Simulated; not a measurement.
# MoO2F2 (model structure): what the settings do to the optical spectrum

Aim: to see which settings the spectrum of MoO2F2 (model structure) depends on, and what each costs. The structure is a model built here, which may or may not match a known phase.

Program: an electronic-structure code. Level of theory: DFT, PBE, plane-wave PAW, default files, scalar-relativistic, independent-particle optical response without local fields. Results are calculated unless marked as measured.

## 1. The structure

The cell holds 5 atoms: 1 Mo, 2 F and 2 O. Its edges and angles: a = 3.802 Å, b = 3.802 Å, c = 31.001 Å, α = 90.0°, β = 90.0°, γ = 90.2°. All W replaced by Mo in a single layer of WO2F2. Vacuum lies along c. The height across the vacuum is the one that the program set for its solve, not the one typed.

## 2. Relaxation

Spectra hang on bond lengths, so the cell is first brought to its minimum.

This step: DFT, PBE, plane-wave PAW, default files, scalar-relativistic, relaxation.

input.yaml reads:

```yaml
crystal:
  lattice:
    - [3.80211381, 0.0, 0.0]
    - [-0.01595855, 3.80208033, 0.0]
    - [0.0, 0.0, 19.66518055]
  atoms:
    - { symbol: Mo, position: [0.0, 0.0, 0.5] }
    - { symbol: F, position: [0.93195364, 0.06804636, 0.40845492] }
    - { symbol: F, position: [0.93195364, 0.06804636, 0.59154508] }
    - { symbol: O, position: [0.45464409, 0.04155594, 0.5] }
    - { symbol: O, position: [0.95844406, 0.54535591, 0.5] }
  periodic: [true, true, false]
kpoints:
  mp_grid: { grid: [7, 7, 1] }
scf:
  occupations: { method: fermi_dirac, width: 0.05 }
hamiltonian:
  xc: pbe
  pseudopotentials: { kind: paw }
output:
  forces: true
  stress: true
relax:
  f_tol: 0.02
  max_steps: 50
  cell: {}
```

Command:

```bash
dft run input.yaml --threads 4 --pin off --max-ram 8192MiB --backend cpu --events-out ev --progress --plain --runs-dir out
```

Numbers of over 12 decimals in the logs are rounded to 6 here.

Output:

```text
[...]
cell:  # Å, volume = 497.0975 Å³
    - [4.004369, 0.00175345, 0.0]
    - [-0.015054, 4.004341, 0.0]
    - [0.0, 0.0, 31.001002]
  atoms:
    - { symbol: Mo, position: [0.016905, -0.016905, 0.317170] }
    - { symbol: F, position: [0.923836, 0.076164, 0.259802] }
    - { symbol: F, position: [0.923836, 0.076164, 0.374538] }
    - { symbol: O, position: [0.444691, 0.032272, 0.317170] }
    - { symbol: O, position: [0.967728, 0.555309, 0.317170] }
[key lines of the parts left out:]
SCF converged after 8 iterations
Free energy (F): -7708.508513 eV
Fermi energy:    -7.384740 eV
P = ½ c Tr σ = 0.0467 N/m
```

Elapsed: 15 s, on 4 threads of AMD EPYC 9R45, shared host; peak memory 0.83 GiB; 54 s of CPU time.

With the open boundary the program solves in a cell lengthened to 31.0 Å along the normal; volumes below are of that cell.

Relaxation path:

| step | energy less that of the first step (eV) | largest force component (eV/Å) | volume (Å³) |
| --- | --- | --- | --- |
| 1 | 0.0000 | 0.7353 | 448.15 |
| 2 | -0.1019 | 0.6966 | 463.53 |
| 3 | -0.1378 | 0.4957 | 474.60 |
| 4 | -0.1532 | 0.1546 | 484.41 |
| 5 | -0.1534 | 0.0404 | 486.28 |
| 6 | -0.1536 | 0.0157 | 486.14 |
| 7* | -0.1991 | 0.0192 | 486.14 |
| 8 | -0.1985 | 0.1348 | 493.39 |
| 9 | -0.1981 | 0.0267 | 496.28 |
| 10 | -0.1979 | 0.0090 | 496.85 |
| 11 | -0.1978 | 0.0018 | 497.10 |
| 12* | -0.2056 | 0.0021 | 497.10 |

Relaxation steps marked * repeat the geometry before them on a plane-wave basis chosen anew for their cell, so energy and pressure can jump there.

Forces are held to the 4 operations that the run works with; a distortion that breaks them can't arise in this run.

| cell as run | before | after | change |
| --- | --- | --- | --- |
| a (Å) | 3.802 | 4.004 | +5.3 % |
| b (Å) | 3.802 | 4.004 | +5.3 % |
| γ (°) | 90.24 | 90.19 | -0.1 % |

The atoms that moved most (Å, along periodic axes as changes of fractional coordinates times the final cell, across vacuum about the mean position):

| atom | dx | dy | dz | length |
| --- | --- | --- | --- | --- |
| Mo1 | 0.068 | -0.068 | 0.000 | 0.096 |
| O5 | 0.037 | 0.040 | 0.000 | 0.054 |
| O4 | -0.040 | -0.037 | 0.000 | 0.054 |
| F3 | -0.033 | 0.032 | -0.022 | 0.051 |
| F2 | -0.033 | 0.032 | 0.022 | 0.051 |

The relaxation ends with a largest force component of 0.0021 eV/Å.

## 3. Spectrum

With the density converged, the vertical transitions are summed over the zone.

This step: DFT, PBE, plane-wave PAW, default files, scalar-relativistic, independent-particle optical response without local fields.

input.yaml reads:

```yaml
crystal:
  lattice:
    - [4.0043688988, 0.0017534485, 0.0]
    - [-0.0150540389, 4.0043409855, 0.0]
    - [0.0, 0.0, 18.56]
  atoms:
    - { symbol: Mo, position: [0.0169050229, -0.0169050229, 0.5] }
    - { symbol: F, position: [0.9238356226, 0.0761643774, 0.4041780454] }
    - { symbol: F, position: [0.9238356226, 0.0761643774, 0.5958219546] }
    - { symbol: O, position: [0.4446912238, 0.0322720619, 0.5] }
    - { symbol: O, position: [0.9677279381, 0.5553087762, 0.5] }
kpoints:
  mp_grid: { grid: [7, 7, 1] }
scf:
  occupations: { method: fixed }
hamiltonian:
  xc: pbe
  pseudopotentials: { kind: paw }
output:
  optics:
    e_range: [0, 20]
    de: 0.05
    sigma: 0.05
    nscf_kmesh: { grid: [10, 10, 1] }
    bands: { spectra_wanted_up_to: 20 }
```

Output:

```text
[...]
Crystal: 5 atoms, lattice volume = 297.607 Å³
Basis set: ecut = 420 eV, 5843 PW (Γ)
Bands: 25, of which v1, the nominal top of the filled ones, is band 20 counted from 1 (19 counted from 0)
[...]
k-points: 16 of 49 (time reversal used)
[...]
SCF 1 converged in 9 iterations: F = -7708.508963 eV  dr2 = 7.73e-12
[...]
SCF converged after 9 iterations
Free energy (F): -7708.508963 eV
[...]
Fermi energy:    -6.096669 eV
[...]
(head of the table of spectra)
# eps_inf(xx yy zz) = 1.926151 1.927302 1.638688
# eps_inf_bands = all
# eps_inf_summed_bands(xx yy zz) = 1.896872 1.898030 1.609063
# eps_inf_completed(xx yy zz) = 1.926151 1.927302 1.638688
# k_sum = mesh_cells
# eps2_relative_error = 0.0013
# eps_inf_relative_error = 0.0044
# f_sum_n_eff(xx yy zz) = 20.457421 20.458824 20.588342 of n_electrons = 40.000000
# f_sum_n_eff_momentum_only(xx yy zz) = 18.151852 18.152835 18.427265
# n_bands = 87
# n_bands_set_by = photon_energy
# valid_up_to_ev = 27.049362
# evaluated_top_ev = 91.750000
# all_electron_strengths = true
# band_completion = completed
# lanczos_steps = 8
# wanted_up_to_ev = 20.000000
# change_inside_cells = 0.0010 (estimated)
```

It took 17 s on 4 threads; peak memory 1.4 GiB; 66 s of CPU time.

Read-outs, printed or worked out from the files:

| Item | Value |
| --- | --- |
| static polarisability along x | 1.368 Å |
| onset (0.5 % absorbance, or the direct gap if higher) | 4.134 eV |
| strongest absorbance peak | 5.075 eV |
| peak absorbance | 26.08 % |
| least direct gap on the mesh | 4.134 eV |
| bands summed | 87 |
| spectra valid up to | 27.05 eV |
| program's estimate of the k-sum error in Im epsilon | 0.13 % |
| electrons in the f-sum | 20.46 |

The absorbance of the free sheet, E ∥ x or y has structure finer than the step of the table below, so its rows give means over 0.5 eV, whole bins alone (the curve runs from 0 to 20 eV). Peaks (eV: height): 4.40: 16.7, 5.05: 25.6, 7.15: 16.4.

The absorbance of the free sheet, E ∥ x or y by photon energy; means over each step:

photon energy (eV), absorbance of the free sheet, E ∥ x or y (%) and a bar from the least value:
```
      3.5        0.0 
      4.0        1.6 ###
      4.5        9.1 ####################
      5.0       13.7 ##############################
      5.5        3.5 ########
      6.0        2.0 ####
      6.5        2.4 #####
      7.0        8.2 ##################
      7.5        7.7 #################
      8.0        5.6 ############
      8.5        4.9 ###########
      9.0        5.2 ###########
      9.5        4.3 #########
     10.0        3.3 #######
     10.5        2.8 ######
     11.0        2.5 ######
     11.5        2.5 #####
     12.0        2.4 #####
     12.5        2.4 #####
     13.0        2.1 #####
     13.5        2.7 ######
     14.0        2.6 ######
     14.5        2.5 #####
     15.0        2.6 ######
     15.5        3.2 #######
     16.0        3.5 ########
     16.5        3.1 #######
     17.0        3.7 ########
     17.5        3.9 ########
     18.0        3.8 ########
     18.5        3.6 ########
     19.0        4.2 #########
     19.5        4.7 ##########
```

## 4. Functional r2SCAN

r2SCAN is a meta-GGA; through the kinetic-energy density it tends to open gaps somewhat over a GGA.

This step: DFT, r2SCAN, plane-wave PAW, default files, scalar-relativistic, independent-particle optical response without local fields.

Edit input.yaml of step 3 so:

```diff
@@ -16,3 +16,3 @@
 hamiltonian:
-  xc: pbe
+  xc: r2scan
   pseudopotentials: { kind: paw }
```

Output:

```text
[...]
Crystal: 5 atoms, lattice volume = 297.607 Å³
Basis set: ecut = 500 eV, 7587 PW (Γ), exchange–correlation on 120×120×576 points (64 copies of the dense FFT grid, shifted against one another)
Bands: 25, of which v1, the nominal top of the filled ones, is band 20 counted from 1 (19 counted from 0)
[...]
k-points: 16 of 49 (time reversal used)
[...]
SCF 1 converged in 11 iterations: F = -7725.222466 eV  dr2 = 6.57e-13
[...]
SCF converged after 11 iterations
Free energy (F): -7725.222466 eV
[...]
Fermi energy:    -6.539286 eV
[...]
(head of the table of spectra)
# eps_inf(xx yy zz) = 1.835618 1.836655 1.575084
# eps_inf_bands = all
# eps_inf_summed_bands(xx yy zz) = 1.803917 1.804959 1.543121
# eps_inf_completed(xx yy zz) = 1.835618 1.836655 1.575084
# k_sum = mesh_cells
# eps2_relative_error = 0.0017
# eps_inf_relative_error = 0.0047
# f_sum_n_eff(xx yy zz) = 20.546752 20.548357 20.703363 of n_electrons = 40.000000
# f_sum_n_eff_momentum_only(xx yy zz) = 16.789952 16.790995 17.063255
# n_bands = 84
# n_bands_set_by = photon_energy
# valid_up_to_ev = 27.382190
# evaluated_top_ev = 93.950000
# all_electron_strengths = true
# band_completion = completed
# lanczos_steps = 8
# wanted_up_to_ev = 20.000000
# change_inside_cells = 0.0012 (estimated)
```

Wall time 29 s (4 threads); peak memory 2 GiB.

This step gave:

| Quantity | Value |
| --- | --- |
| static polarisability along x | 1.234 Å |
| onset (0.5 % absorbance, or the direct gap if higher) | 4.474 eV |
| strongest absorbance peak | 5.450 eV |
| peak absorbance | 27.71 % |
| least direct gap on the mesh | 4.474 eV |
| bands summed | 84 |
| spectra valid up to | 27.38 eV |
| program's estimate of the k-sum error in Im epsilon | 0.17 % |
| electrons in the f-sum | 20.55 |

The absorbance of the free sheet has structure finer than the step of the table below, so its rows give means over 1 eV, whole bins alone (the curve runs from 0 to 20 eV). Peaks (eV: height): base run 4.4: 16.7, 5.0: 25.6, 7.2: 16.4; functional r2SCAN 4.7: 17.4, 5.5: 27.7, 7.6: 16.1.

The runs together. Absorbance of the free sheet against photon energy; means over each step:

| photon energy (eV) | base run (%) | functional r2SCAN (%) |
| --- | --- | --- |
| 3 | 0 | 0 |
| 4 | 3.81 | 0.344 |
| 5 | 9.43 | 10.8 |
| 6 | 2.09 | 3.80 |
| 7 | 6.97 | 2.88 |
| 8 | 5.76 | 8.43 |
| 9 | 4.99 | 4.74 |
| 10 | 3.41 | 4.19 |
| 11 | 2.57 | 3.05 |
| 12 | 2.43 | 2.47 |
| 13 | 2.29 | 2.33 |
| 14 | 2.61 | 2.29 |
| 15 | 2.76 | 2.51 |
| 16 | 3.21 | 2.81 |
| 17 | 3.56 | 3.15 |
| 18 | 3.86 | 3.51 |
| 19 | 4.07 | 3.77 |

The static polarisability goes from 1.37 to 1.23 Å, the least direct gap goes from 4.13 to 4.47 eV, the onset goes from 4.13 to 4.47 eV and the strongest peak goes from 5.07 to 5.45 eV, at 1.7 times the base run's time.

## 5. Coarser mesh, 4×4×1

A change of the response mesh tests the sum over the zone.

This step: DFT, PBE, plane-wave PAW, default files, scalar-relativistic, independent-particle optical response without local fields.

Edit input.yaml of step 4 so:

```diff
@@ -16,3 +16,3 @@
 hamiltonian:
-  xc: r2scan
+  xc: pbe
   pseudopotentials: { kind: paw }
@@ -23,3 +23,3 @@
     sigma: 0.05
-    nscf_kmesh: { grid: [10, 10, 1] }
+    nscf_kmesh: { grid: [4, 4, 1] }
     bands: { spectra_wanted_up_to: 20 }
```

Output:

```text
[...]
Crystal: 5 atoms, lattice volume = 297.607 Å³
Basis set: ecut = 420 eV, 5843 PW (Γ)
Bands: 25, of which v1, the nominal top of the filled ones, is band 20 counted from 1 (19 counted from 0)
[...]
k-points: 16 of 49 (time reversal used)
[...]
SCF 1 converged in 9 iterations: F = -7708.508963 eV  dr2 = 7.73e-12
[...]
SCF converged after 9 iterations
Free energy (F): -7708.508963 eV
[...]
Fermi energy:    -6.096669 eV
[...]
(head of the table of spectra)
# eps_inf(xx yy zz) = 1.926768 1.927919 1.638928
# eps_inf_bands = all
# eps_inf_summed_bands(xx yy zz) = 1.897390 1.898548 1.609254
# eps_inf_completed(xx yy zz) = 1.926768 1.927919 1.638928
# k_sum = mesh_cells
# eps2_relative_error = 0.0056
# eps_inf_relative_error = 0.0054
# f_sum_n_eff(xx yy zz) = 20.494291 20.495666 20.625393 of n_electrons = 40.000000
# f_sum_n_eff_momentum_only(xx yy zz) = 18.176891 18.177871 18.464774
# n_bands = 87
# n_bands_set_by = photon_energy
# valid_up_to_ev = 27.049362
# evaluated_top_ev = 91.900000
# all_electron_strengths = true
# band_completion = completed
# lanczos_steps = 8
# wanted_up_to_ev = 20.000000
# change_inside_cells = 0.0028 (estimated)
```

Elapsed: 6 s, on 4 threads; peak memory 1.1 GiB.

Numbers from this step:

| Quantity | Value |
| --- | --- |
| static polarisability along x | 1.369 Å |
| onset (0.5 % absorbance, or the direct gap if higher) | 4.219 eV |
| strongest absorbance peak | 5.075 eV |
| peak absorbance | 26.66 % |
| least direct gap on the mesh | 4.219 eV |
| bands summed | 87 |
| spectra valid up to | 27.05 eV |
| program's estimate of the k-sum error in Im epsilon | 0.56 % |
| electrons in the f-sum | 20.49 |

The absorbance of the free sheet has structure finer than the step of the table below, so its rows give means over 1 eV, whole bins alone (the curve runs from 0 to 20 eV). Peaks (eV: height): base run 4.4: 16.7, 5.0: 25.6, 7.2: 16.4; coarser mesh, 4×4×1 4.4: 16.8, 5.1: 25.6, 7.2: 16.4.

The runs together. Absorbance of the free sheet against photon energy; means over each step:

| photon energy (eV) | base run (%) | coarser mesh, 4×4×1 (%) |
| --- | --- | --- |
| 3 | 0 | 0 |
| 4 | 3.81 | 3.81 |
| 5 | 9.43 | 9.43 |
| 6 | 2.09 | 2.10 |
| 7 | 6.97 | 6.98 |
| 8 | 5.76 | 5.76 |
| 9 | 4.99 | 4.99 |
| 10 | 3.41 | 3.41 |
| 11 | 2.57 | 2.57 |
| 12 | 2.43 | 2.43 |
| 13 | 2.29 | 2.29 |
| 14 | 2.61 | 2.61 |
| 15 | 2.76 | 2.76 |
| 16 | 3.21 | 3.21 |
| 17 | 3.56 | 3.56 |
| 18 | 3.86 | 3.86 |
| 19 | 4.07 | 4.07 |

The static polarisability stays at 1.37 Å, the least direct gap goes from 4.13 to 4.22 eV, the onset goes from 4.13 to 4.22 eV and the strongest peak hardly moves (5.075 to 5.075 eV), in 35 % of the base run's time.

## 6. Runs side by side

Times are for 4 threads of AMD EPYC 9R45, shared host. The runs compared:

| no. | run | static polarisability along x (Å) | onset (0.5 % absorbance, or the direct gap if higher) (eV) | strongest absorbance peak (eV) | time | memory (GiB) |
| --- | --- | --- | --- | --- | --- | --- |
| 1 | spectrum | 1.368 | 4.134 | 5.075 | 17 s | 1.4 |
| 2 | functional r2SCAN | 1.234 | 4.474 | 5.450 | 29 s | 2.0 |
| 3 | coarser mesh, 4×4×1 | 1.369 | 4.219 | 5.075 | 6 s | 1.1 |

## 7. Results

```yaml
static_polarisability_along_x: 1.37 Å
onset_0p5_absorbance_or_the_direct_gap_if_higher: 4.13 eV
strongest_absorbance_peak: 5.07 eV
peak_absorbance: 26.1 %
```

**Reading.** The static polarisability moves most in “functional r2SCAN” (-10 %). It changes by under 1 % in “coarser mesh, 4×4×1”. Lines 0.05 eV wide carry a tail of absorption under the direct gap, past the threshold already at 4.02 eV. Across the runs of step 6 the static polarisability along x runs from 1.23 Å (functional r2SCAN) to 1.37 Å (coarser mesh, 4×4×1), while the wall time spans a factor of 4.8. Excitons and phonon-assisted transitions are missing, and so are local fields; PBE gaps are as a rule too small, which pulls the onset down and the polarisability up. In the base run ε includes the program's bounded estimate of what the bands above those summed add. In the base run the cell is 18.6 Å high, and the in-plane polarisability is (ε − 1) times that height over 4π; a run in another cell uses its own height.

[Logs are printed without paths, hosts, clocks, repeated set-up lines and the standing remarks that a program may print on its own settings, such as how far it seeks lower states.]

[Hosts, paths, dates, database ids (printed as entryN), source tags and the programs' standing remarks are cut or masked in the printed files.]
